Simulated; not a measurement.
# Collinear magnetic orders of GdGe2

Does GdGe2 prefer parallel or opposed moments?

Program: an electronic-structure code. Level of theory: PBEsol with U = 6 eV on Gd f; plane-wave spin-polarised DFT, collinear, default PAW files, self-consistent single point. Results are calculated unless marked as measured.

### Step 1. Starting point

Symmetry: I4_1/amd, No. 141, tetragonal system. The conventional cell has a = 4.011 Å, b = 4.011 Å, c = 16.379 Å, α = 90.00°, β = 90.00°, γ = 90.00°. Nearest to Gd lie 12 Ge at 3.12 to 3.45 Å. Nearest to Ge lie 3 Ge at 2.51 to 2.58 Å and 6 Gd at 3.12 to 3.45 Å. Farther neighbours are not listed.

As a file:

```cif
data_structure
_symmetry_space_group_name_H-M 'P 1'
_symmetry_Int_Tables_number 1
_cell_length_a 8.6669
_cell_length_b 8.6669
_cell_length_c 8.6669
_cell_angle_alpha 153.240
_cell_angle_beta 153.240
_cell_angle_gamma 38.205
_cell_volume 131.77
loop_
_atom_site_label
_atom_site_type_symbol
_atom_site_fract_x
_atom_site_fract_y
_atom_site_fract_z
_atom_site_occupancy
Gd1 Gd 0.75000 0.25000 0.50000 1
Gd2 Gd 0.00000 0.00000 0.00000 1
Ge3 Ge 0.17116 0.67116 0.50000 1
Ge4 Ge 0.57884 0.57884 0.00000 1
Ge5 Ge 0.32884 0.82884 0.50000 1
Ge6 Ge 0.42116 0.42116 0.00000 1
```

### Step 2. Run 1 (ferro ++)

The density is converged from the given moments; the state reached depends on that start.

All moments start parallel, the simplest order.

The input, input.yaml:

```yaml
crystal:
  lattice:
    - [-2.005589615, 2.005589615, 8.18959782]
    - [2.005589615, -2.005589615, 8.18959782]
    - [2.005589615, 2.005589615, -8.18959782]
  atoms:
    - { symbol: Gd, position: [0.75, 0.25, 0.5], spin: 7.0 }
    - { symbol: Gd, position: [0.0, 0.0, 0.0], spin: 7.0 }
    - { symbol: Ge, position: [0.17116234, 0.67116234, 0.5] }
    - { symbol: Ge, position: [0.57883766, 0.57883766, 0.0] }
    - { symbol: Ge, position: [0.32883766, 0.82883766, 0.5] }
    - { symbol: Ge, position: [0.42116234, 0.42116234, 0.0] }
magnetization:
  spin_polarized: true
kpoints:
  mp_grid: { grid: [14, 14, 14] }
hamiltonian:
  xc: pbesol
  hubbard:
    sites: [{ species: Gd, l: f, u_eff: 6.0 }]
    projectors: ortho-atomic
scf:
  occupations: { method: fermi_dirac, width: 0.1 }
checkpoint:
  write: ground.run
  compress: false
  write_wavefunctions: false
  write_every: 100000
```

Started as:

```sh
$ dft run input.yaml --threads 4 --pin off --max-ram 8192MiB --backend cpu --events-out ev --progress --plain --runs-dir out
```

Numbers of over 12 decimals in the logs are rounded to 6 here.

The program printed:

```text
basis.fft_grid_basis auto: the FFT boxes are laid along the combinations [[1, 0, 1], [0, 1, 1], [0, 0, 1]] of the cell's own vectors, 4.011, 4.011 and 8.667 Å long. The dense box has 27×27×60 points. Along the cell's own vectors, as sized, it would have 60×60×60, 4.94 times as many. Of the 16 symmetry operations that the crystal satisfies within crystal.symmetry.tolerance (time reversal apart; of a slab, those that k [...]
Engine: dft, aarch64-unknown-linux-gnu
Pseudopotentials: kind: paw
Pseudopotential: Gd, paw, valence charge 18, recommended cutoff 420 eV (normal), Gd.paw
Pseudopotential: Ge, paw, valence charge 14, recommended cutoff 420 eV (normal), Ge.paw
Functional definition: PBEsol
  exchange = pbesol_x
  correlation = pbesol_c
Crystal: 6 atoms, lattice volume = 131.767 Å³
Basis set: ecut = 420 eV, 2591 PW (Γ), FFT grids on a1+a3, a2+a3, a3
Bands: 64, of which v1, the nominal top of the filled ones, is band 46 counted from 1 (45 counted from 0)
Symmetry: 16 space group operations
Space group: I41/amd (ITA 141), of the structure as read, at distance tolerance 5.1e-5 Å
Magnetic group: BNS 141.551 (UNI 1211), of the structure as read, at distance tolerance 5.1e-5 Å
k-points: 244 of 2744
Non-local potential: Gd, projectors of the file, l = 0: 3, l = 1: 2, l = 2: 2, l = 3: 3
Non-local potential: Ge, projectors of the file, l = 0: 2, l = 1: 2, l = 2: 3, l = 3: 1
PAW form: soft (Blöchl's): semilocal exchange-correlation on the pseudo side does not see the compensation charge
PAW frozen core: Gd, regenerated for the run's functional, and the local potential with it (the file was generated under x = pbe(κ = 0.804, μ = 0.219515), c = pbe(β = 0.066725))
PAW frozen core: Ge, regenerated for the run's functional, and the local potential with it (the file was generated under x = pbe(κ = 0.804, μ = 0.219515), c = pbe(β = 0.066725))
PAW one-centre angular grid: Gd, 590 points (default); XC on 64 Gauss nodes
PAW one-centre angular grid: Ge, 590 points (default); XC on 64 Gauss nodes
Initial density: superposition of atomic densities (chi_scale 0.1, normalization cell, long waves kept (reshape's long-wave potential 0.00 eV rms))
Starting moments: Σ|m| = 14 μB on 2 of 6 sites
Initial wavefunctions: pseudopotential atomic-orbital guess
Functional: x = pbesol(κ = 0.804, μ = 0.123457), c = pbesol(β = 0.046)
iter 1 solved again at ethr=2.64e-3 eV; its pass at ethr=3.10e-3 eV (dr2=2.43e0 eV) is discarded
SCF iter   1: F=—  HF=-35472.320252 eV  |F-HF|=—  |Δ(HF+E_count)|=         —  Δρ=3.48e-2 (↑2.30e-2 ↓3.48e-2)  dr2=2.43e0  dr2_m=4.86e-1  M=14.065 μB ∫|m|=14.255 μB  β_m=0.30  ethr=2.64e-3  ⟨swp⟩=1.1  Hψ=148064  notcnv=0
Mixer restart at iter 1: flushing history
preconditioner: auto → Kerker (q_TF=auto, 2.570 Å⁻¹)  [metal: Δε(μ)=0.001 eV  Ē_g=17.733 eV  σ=0.100 eV  W_gap=0.00  n_scr=42 (ndim 8)  ℏωp=30.3 eV  f_vac=0.000  D(μ)=3.19/eV (n_scr^D=20)]
spin=Collinear: Kerker preconditioning applied to the charge; magnetization (m = ρ↑ − ρ↓) channel mixes plain (no charge-response kernel on spin).
SCF iter   2: F=—  HF=-35472.285979 eV  |F-HF|=—  |Δ(HF+E_count)|=   3.43e-2  Δρ=2.88e-2 (↑1.59e-2 ↓2.88e-2)  dr2=1.26e0  dr2_m=3.50e-1  M=14.128 μB ∫|m|=14.331 μB  β_m=0.65  ethr=2.64e-3  ⟨swp⟩=3.0  Hψ=53967  notcnv=0
SCF iter   3: F=—  HF=-35473.302489 eV  |F-HF|=—  |Δ(HF+E_count)|=    1.02e0  Δρ=6.43e-3 (↑4.96e-3 ↓6.43e-3)  dr2=1.04e-1  dr2_m=1.47e-2  M=14.239 μB ∫|m|=14.490 μB  β_m=0.64  ethr=1.37e-3  ⟨swp⟩=3.5  Hψ=65586  notcnv=0  defer=5
SCF iter   4: F=—  HF=-35473.195285 eV  |F-HF|=—  |Δ(HF+E_count)|=   1.07e-1  Δρ=2.96e-3 (↑2.67e-3 ↓2.96e-3)  dr2=1.53e-2  dr2_m=7.04e-3  M=14.238 μB ∫|m|=14.493 μB  β_m=0.63  ethr=1.13e-4  ⟨swp⟩=2.3  Hψ=65363  notcnv=0  defer=278
SCF iter   5: F=—  HF=-35473.225424 eV  |F-HF|=—  |Δ(HF+E_count)|=   3.01e-2  Δρ=8.57e-4 (↑8.25e-4 ↓8.57e-4)  dr2=6.55e-3  dr2_m=7.00e-6  M=14.242 μB ∫|m|=14.494 μB  β_m=0.82  ethr=1.66e-5  ⟨swp⟩=2.0  Hψ=59027  notcnv=0  defer=288
SCF iter   6: F=—  HF=-35473.224063 eV  |F-HF|=—  |Δ(HF+E_count)|=   1.36e-3  Δρ=4.17e-4 (↑2.26e-4 ↓4.17e-4)  dr2=4.28e-4  dr2_m=2.46e-5  M=14.246 μB ∫|m|=14.500 μB  β_m=0.89  ethr=7.12e-6  ⟨swp⟩=2.0  Hψ=54188  notcnv=0  defer=302
SCF iter   7: F=—  HF=-35473.224377 eV  |F-HF|=—  |Δ(HF+E_count)|=   3.14e-4  Δρ=1.32e-4 (↑1.32e-4 ↓1.09e-4)  dr2=7.40e-5  dr2_m=8.11e-6  M=14.246 μB ∫|m|=14.499 μB  β_m=0.82  ethr=4.65e-7  ⟨swp⟩=2.0  Hψ=55714  notcnv=0  defer=326
SCF iter   8: F=—  HF=-35473.224306 eV  |F-HF|=—  |Δ(HF+E_count)|=   7.10e-5  Δρ=1.13e-4 (↑2.80e-5 ↓1.13e-4)  dr2=2.33e-5  dr2_m=4.05e-6  M=14.247 μB ∫|m|=14.500 μB  β_m=0.90  ethr=8.04e-8  ⟨swp⟩=2.0  Hψ=54003  notcnv=0  defer=313
SCF iter   9: F=—  HF=-35473.224319 eV  |F-HF|=—  |Δ(HF+E_count)|=   1.25e-5  Δρ=1.53e-5 (↑1.09e-5 ↓1.53e-5)  dr2=1.43e-6  dr2_m=6.44e-8  M=14.246 μB ∫|m|=14.499 μB  β_m=0.95  ethr=2.54e-8  ⟨swp⟩=2.0  Hψ=53738  notcnv=0  defer=314
SCF iter  10: F=—  HF=-35473.224319 eV  |F-HF|=—  |Δ(HF+E_count)|=   8.43e-9  Δρ=3.66e-6 (↑2.85e-6 ↓3.66e-6)  dr2=9.14e-8  dr2_m=2.15e-9  M=14.246 μB ∫|m|=14.499 μB  β_m=0.98  ethr=1.55e-9  ⟨swp⟩=2.0  Hψ=53765  notcnv=0  defer=315
SCF iter  11: F=-35473.224319 eV  HF=-35473.224319 eV  |F-HF|=6.08e-9  |Δ(HF+E_count)|=   1.18e-8  Δρ=9.39e-7 (↑9.35e-7 ↓9.39e-7)  dr2=8.96e-9  dr2_m=1.30e-12  M=14.247 μB ∫|m|=14.499 μB  ethr=9.94e-11  ⟨swp⟩=1.0  Hψ=86918  notcnv=0
SCF 1 converged in 11 iterations: F = -35473.224319 eV  dr2 = 8.96e-9
  greatest PAW one-centre occupation: 0.998 electrons in one spin orbital (limit 2), on the Ge atom at site 5 (counted from 0), in its partial waves of l = 2
SCF converged after 11 iterations
Magnetization: 14.2465 μB (53.1233 up, 38.8767 down)
Absolute magnetization: 14.5001 μB (∫|ρ↑−ρ↓|, with the PAW one-centre terms)
Spin contamination: 0.0581 ħ² per cell (⟨S²⟩ above its minimum at these occupations)
Per-site moments (μB) at R_I (Å): [(7.084016, 1.285534), (7.084016, 1.285534), (-0.019580, 1.036118), (-0.019580, 1.036118), (-0.019580, 1.036118), (-0.019580, 1.036118)]
Free energy (F): -35473.224319 eV
Harris-Foulkes:  -35473.224319 eV  (|F-HF|=6.08e-9)
Internal energy: -35473.154340 eV  (E = F + TS)
E sigma→0 (E₀):  -35473.189329 eV
Entropy (-TS):   -0.069979 eV (-11.663 meV/atom)
Fermi energy:    12.569607 eV
--- Per-component energies (eV) ---
  E_band       = -485.122218
  E_kinetic    = 1258.143351
  E_local      = -12768.320357  (includes V_loc(G=0)·N_el)
  E_nonlocal   = 2251.518719
  E_hartree    = 5517.828607
  E_xc         = -768.252486
  E_vxc        = -770.167320  (∫ρ·V_xc dr)
  E_hubbard    = 0.196195  (on-site DFT+U / exact-exchange correction)
  E_vhub       = -41.717443  (the Hubbard potential's part of the band-sum identity)
  E_paw        = -20601.087495  (= ΣΔE_a)
  E_vpaw       = -1450.230032  (= ΣTr[D̂ρ^β])
  E_aug_tail   = 0.001342  (compensation charges beyond the density's cutoff)
  E_ewald      = -10368.176302
  E_core_change = 4.994087  (= ΣΔE_core)
  E_smearing   = -0.069979  (= −TS)
  E_closure    = 0.000000  (closes the sum)
  Σ components = -35473.224319   (vs F -35473.224319, Δ=0.00e0)
Occupation matrices written to <dir>
```

Run time: 1.7 min. Hardware: 4 threads of Arm Neoverse V1, shared host; peak memory 3.2 GiB.

In the SCF lines HF is the Harris–Foulkes energy and dr2 the Hartree energy of the density residual, in eV; the loop may stop once dr2 is under the threshold and the program's other checks hold. Hψ counts applications of the Hamiltonian.

Site moment by atom:

```
atom  site moment (μB)
 Gd1              7.08
 Gd2              7.08
 Ge3             -0.02
 Ge4             -0.02
 Ge5             -0.02
 Ge6             -0.02
```

The run ends ferromagnetic, with moments up to 7.08 μB.

### Step 3. Order 2, typed as antiferro q=(0,0,1/2) +−+−

Wavevectors q are in fractions of the reciprocal vectors of the first cell as typed.

Now an order with opposed moments, at the same cutoff and smearing.

The cell is doubled to 12 atoms to hold this order.

input.yaml, the sections that differ from step 2:

```yaml
crystal:
  lattice:
    - [-2.005589615, 2.005589615, 8.18959782]
    - [2.005589615, -2.005589615, 8.18959782]
    - [4.01117923, 4.01117923, -16.37919564]
  atoms:
    - { symbol: Gd, position: [0.75, 0.25, 0.25], spin: 7.0 }
    - { symbol: Gd, position: [0.75, 0.25, 0.75], spin: -7.0 }
    - { symbol: Gd, position: [0.0, 0.0, 0.0], spin: 7.0 }
    - { symbol: Gd, position: [0.0, 0.0, 0.5], spin: -7.0 }
    - { symbol: Ge, position: [0.17116234, 0.67116234, 0.25] }
    - { symbol: Ge, position: [0.17116234, 0.67116234, 0.75] }
    - { symbol: Ge, position: [0.57883766, 0.57883766, 0.0] }
    - { symbol: Ge, position: [0.57883766, 0.57883766, 0.5] }
    - { symbol: Ge, position: [0.32883766, 0.82883766, 0.25] }
    - { symbol: Ge, position: [0.32883766, 0.82883766, 0.75] }
    - { symbol: Ge, position: [0.42116234, 0.42116234, 0.0] }
    - { symbol: Ge, position: [0.42116234, 0.42116234, 0.5] }
kpoints:
  mp_grid: { grid: [14, 14, 7] }
# magnetization, hamiltonian, scf, checkpoint: as in step 2
```

The program printed:

```text
basis.fft_grid_basis auto: the FFT boxes are laid along the combinations [[1, 1, 1], [0, 1, 0], [-1, 1, 0]] of the cell's own vectors, 5.673, 8.667 and 5.673 Å long. The dense box has 40×60×40 points. Along the cell's own vectors, as sized, it would have 60×60×120, 4.50 times as many. basis.fft_grid_basis: typed keeps the cell's own vectors: state it where this run's energies or levels are differenced outside the engine with another run's, or held beside a run that keeps those vectors.
Engine: dft, aarch64-unknown-linux-gnu
Pseudopotentials: kind: paw
Pseudopotential: Gd, paw, valence charge 18, recommended cutoff 420 eV (normal), Gd.paw
Pseudopotential: Ge, paw, valence charge 14, recommended cutoff 420 eV (normal), Ge.paw
Functional definition: PBEsol
  exchange = pbesol_x
  correlation = pbesol_c
Error: memory limit exceeded: the `cold-start seed` phase needs 12.73 GiB against the run's memory maximum of 8.00 GiB; largest carriers: wavefunctions 7.86 GiB, hubbard atomic tables 4.30 GiB, unmodelled-tail allowance 0.36 GiB, plane-wave basis 0.12 GiB, ion tables 0.07 GiB; a later phase of this entry needs more than this one; wavefunction blocks cannot be spilled: the DFT+U terms tabulate every k-point at once
with nothing else changed it takes a maximum of at least 12.73 GiB, with nothing to spare, and 14.01 GiB leaves up to a tenth: --max-ram 14.01GiB where that set the maximum, else more of the term that did, and with no share typed, where 14.01 GiB is over 0.88 of the host's memory or its container's limit, a share of 0.88 or more that holds the maximum too (--max-ram-frac F), where one does; The budget is ten eleventh [...]
```

The job ended after 61 s (4 threads; peak memory 4.8 GiB).

The input was rejected at the start.

The program's message: “Error: memory limit exceeded: the `cold-start seed` phase needs 12.73 GiB against the run's memory maximum of 8.00 GiB; largest carriers: wavefunctions 7.86 GiB, hubbard atomic tables 4.30 GiB, unmode …”

The program's reason: memory limit exceeded: the `cold-start seed` phase needs 12.73 GiB against the run's memory maximum of 8.00 GiB.

### Step 4. Order 3, typed as antiferro +−

The density is converged from the given moments; the state reached depends on that start.

input.yaml, the sections that differ from step 3:

```yaml
crystal:
  lattice:
    - [-2.005589615, 2.005589615, 8.18959782]
    - [2.005589615, -2.005589615, 8.18959782]
    - [2.005589615, 2.005589615, -8.18959782]
  atoms:
    - { symbol: Gd, position: [0.75, 0.25, 0.5], spin: 7.0 }
    - { symbol: Gd, position: [0.0, 0.0, 0.0], spin: -7.0 }
    - { symbol: Ge, position: [0.17116234, 0.67116234, 0.5] }
    - { symbol: Ge, position: [0.57883766, 0.57883766, 0.0] }
    - { symbol: Ge, position: [0.32883766, 0.82883766, 0.5] }
    - { symbol: Ge, position: [0.42116234, 0.42116234, 0.0] }
kpoints:
  mp_grid: { grid: [14, 14, 14] }
# magnetization, hamiltonian, scf, checkpoint: as in step 3
```

The program printed:

```text
[...]
Crystal: 6 atoms, lattice volume = 131.767 Å³
Basis set: ecut = 420 eV, 2591 PW (Γ), FFT grids on a1+a3, a2+a3, a3
Bands: 64, of which v1, the nominal top of the filled ones, is band 46 counted from 1 (45 counted from 0)
Symmetry: 8 space group operations
[...]
k-points: 244 of 2744 (time reversal used)
[...]
Per-site moments (μB) at R_I (Å): [(7.120284, 1.285534), (-7.120285, 1.285534), (-0.010967, 1.036118), (0.010967, 1.036118), (-0.010967, 1.036118), (0.010967, 1.036118)]
Free energy (F): -35473.247418 eV
[...]
Internal energy: -35473.178303 eV  (E = F + TS)
E sigma→0 (E₀):  -35473.212860 eV
Entropy (-TS):   -0.069115 eV (-11.519 meV/atom)
Fermi energy:    12.561740 eV
[...]
Occupation matrices written to <dir>
[key lines of the parts left out:]
SCF converged after 11 iterations
Magnetization: -0.0000 μB (46.0000 up, 46.0000 down)
```

The job ended after 2.9 min (4 threads; peak memory 3.3 GiB; 12 min of CPU time).

Site moment by atom:

```
atom  site moment (μB)
 Gd1              7.12
 Gd2             -7.12
 Ge3             -0.01
 Ge4              0.01
 Ge5             -0.01
 Ge6              0.01
```

The run ends antiferromagnetic, with moments up to 7.12 μB, 3.85 meV an atom below the first run in free energy.

### Step 5. Run 4 (antiferro q=(0,1/2,0) +−+−)

The cell is doubled to 12 atoms to hold this order.

input.yaml, the sections that differ from step 4:

```yaml
crystal:
  lattice:
    - [-2.005589615, 2.005589615, 8.18959782]
    - [4.01117923, -4.01117923, 16.37919564]
    - [2.005589615, 2.005589615, -8.18959782]
  atoms:
    - { symbol: Gd, position: [0.75, 0.125, 0.5], spin: 7.0 }
    - { symbol: Gd, position: [0.75, 0.625, 0.5], spin: -7.0 }
    - { symbol: Gd, position: [0.0, 0.0, 0.0], spin: 7.0 }
    - { symbol: Gd, position: [0.0, 0.5, 0.0], spin: -7.0 }
    - { symbol: Ge, position: [0.17116234, 0.33558117, 0.5] }
    - { symbol: Ge, position: [0.17116234, 0.83558117, 0.5] }
    - { symbol: Ge, position: [0.57883766, 0.28941883, 0.0] }
    - { symbol: Ge, position: [0.57883766, 0.78941883, 0.0] }
    - { symbol: Ge, position: [0.32883766, 0.41441883, 0.5] }
    - { symbol: Ge, position: [0.32883766, 0.91441883, 0.5] }
    - { symbol: Ge, position: [0.42116234, 0.21058117, 0.0] }
    - { symbol: Ge, position: [0.42116234, 0.71058117, 0.0] }
kpoints:
  mp_grid: { grid: [14, 7, 14] }
# magnetization, hamiltonian, scf, checkpoint: as in step 4
```

The program printed:

```text
basis.fft_grid_basis auto: the FFT boxes are laid along the combinations [[1, 0, 1], [0, 1, 2], [0, 0, 1]] of the cell's own vectors, 4.011, 8.022 and 8.667 Å long. The dense box has 27×54×60 points. Along the cell's own vectors, as sized, it would have 60×120×60, 4.94 times as many. Of the 4 symmetry operations that the crystal satisfies within crystal.symmetry.tolerance (time reversal apart; of a slab, those that k [...]
Engine: dft, aarch64-unknown-linux-gnu
Pseudopotentials: kind: paw
[...]
with nothing else changed it takes a maximum of at least 11.87 GiB, with nothing to spare, and 13.06 GiB leaves up to a tenth: --max-ram 13.06GiB where that set the maximum, else more of the term that did, and with no share typed, where 13.06 GiB is over 0.88 of the host's memory or its container's limit, a share of 0.88 or more that holds the maximum too (--max-ram-frac F), where one does; The budget is ten eleventh [...]
```

Elapsed: 57 s, on 4 threads; peak memory 4.4 GiB.

The program refused the input before any cycle.

The program's message: “Error: memory limit exceeded: the `cold-start seed` phase needs 11.87 GiB against the run's memory maximum of 8.00 GiB; largest carriers: wavefunctions 7.31 GiB, hubbard atomic tables 4.00 GiB, unmode …”

The program's reason: memory limit exceeded: the `cold-start seed` phase needs 11.87 GiB against the run's memory maximum of 8.00 GiB.

(Continued in part 2 of 2.)

[Logs and program files are shortened in this print: banners, set-up blocks, solver, clock and traceback lines can be left out without a mark of their own.]

[Logs are printed without paths, hosts, clocks, repeated set-up lines and the standing remarks that a program may print on its own settings, such as how far it seeks lower states.]

[Hosts, paths, dates, database ids (printed as entryN), source tags and the programs' standing remarks are cut or masked in the printed files.]

[Where a cell is said to come from a database of computed structures, the database is the Materials Project.]
